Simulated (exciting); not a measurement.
Consider LaGaO3, space group R-3c.

```
La Ga O
1.0
     2.77145    1.60010    4.47760
    -2.77145    1.60010    4.47760
     0.00000   -3.20019    4.47760
La Ga O
2 2 6
Cartesian
  0.0000 0.0000 10.0746
  0.0000 0.0000 3.3582
  0.0000 0.0000 6.7164
  0.0000 0.0000 0.0000
  -1.2338 1.0631 5.5970
  1.5376 0.5370 5.5970
  -0.3038 -1.6001 5.5970
  1.2338 -1.0631 7.8358
  -1.5376 -0.5370 7.8358
  0.3038 1.6001 7.8358
```

Absorber: atom 5, with 2 Ga at 1.98 Å (bent, 162°, site symmetry 2). Method: exciting, all-electron LAPW+lo, LDA, exchange and screened direct term (singlet BSE), 2×2×2 shifted k points, 64 conduction bands, |G+q| up to 3 bohr⁻¹, full RPA screening with nempty = 97, Lorentzian half width 0.45 eV.

What does the O K spectrum look like, and is there a bound core exciton?

Bound core exciton? Undecided on this mesh: the first bright state (over 5 % of the brightest) lies at -0.34 eV from the Kohn–Sham onset and at -1.03 eV from the lowest bare transition of its own mesh. Maxima (height): 1.6 eV (1.00), 7.4 eV (0.48), 10.0 eV (0.31), 11.5 eV (0.27) and 17.3 eV (0.13).

Energy from the Kohn–Sham onset, core level to the lowest empty state found on the meshes used; Im ε in relative units:

| E (eV) | Im ε |
| --- | --- |
| -3.5 | 0.02 |
| -3.0 | 0.03 |
| -2.5 | 0.04 |
| -2.0 | 0.05 |
| -1.5 | 0.08 |
| -1.0 | 0.13 |
| -0.5 | 0.29 |
| 0.0 | 0.49 |
| 0.5 | 0.55 |
| 1.0 | 0.67 |
| 1.5 | 0.97 |
| 2.0 | 0.87 |
| 2.5 | 0.71 |
| 3.0 | 0.58 |
| 3.5 | 0.42 |
| 4.0 | 0.32 |
| 4.5 | 0.24 |
| 5.0 | 0.19 |
| 5.5 | 0.23 |
| 6.0 | 0.30 |
| 6.5 | 0.42 |
| 7.0 | 0.46 |
| 7.5 | 0.48 |
| 8.0 | 0.44 |
| 8.5 | 0.35 |
| 9.0 | 0.25 |
| 9.5 | 0.25 |
| 10.0 | 0.31 |
| 10.5 | 0.26 |
| 11.0 | 0.24 |
| 11.5 | 0.27 |
| 12.0 | 0.23 |
| 12.5 | 0.17 |
| 13.0 | 0.13 |
| 13.5 | 0.10 |
| 14.0 | 0.09 |
| 14.5 | 0.08 |
| 15.0 | 0.08 |
| 15.5 | 0.10 |
| 16.0 | 0.12 |
| 16.5 | 0.12 |
| 17.0 | 0.13 |
| 17.5 | 0.13 |
| 18.0 | 0.11 |
| 18.5 | 0.10 |
| 19.0 | 0.10 |
| 19.5 | 0.12 |
| 20.0 | 0.12 |
| 20.5 | 0.10 |
| 21.0 | 0.10 |

A mesh of 8 points doesn't converge binding energies, and fine structure above the first lines is partly noise of the mesh. Exchange and the short-range direct term aren't converged in the kernel cutoff. The zero comes from the unshifted 3×3×3 ground-state mesh; it is exact only where the band minimum lies on that mesh. The structure is a published determination, not relaxed.

Wall times in the study that this comes from, which may hold more runs than are used here (exciting, LDA, LAPW, LaGaO3, 10 atoms), all on 2 MPI ranks of Arm Neoverse V2, shared host:

| run | k-mesh | empty bands | runs | wall time |
| --- | --- | --- | --- | --- |
| SCF | 3×3×3 | – | 2 | 2.8 to 3.3 min each |
| core-level BSE | 2×2×2 | 64 | 1 | 10 min |

Each time is that of one step. Some steps read the files of earlier runs, which need not all be listed here.

[Banner, clock and machine lines of the logs are left out without a mark of their own.]

[Logs are printed without paths, hosts, clocks, repeated set-up lines and the standing remarks that a program may print on its own settings, such as how far it seeks lower states.]

[Hosts, paths, dates, database ids (printed as entryN), source tags and the programs' standing remarks are cut or masked in the printed files.]
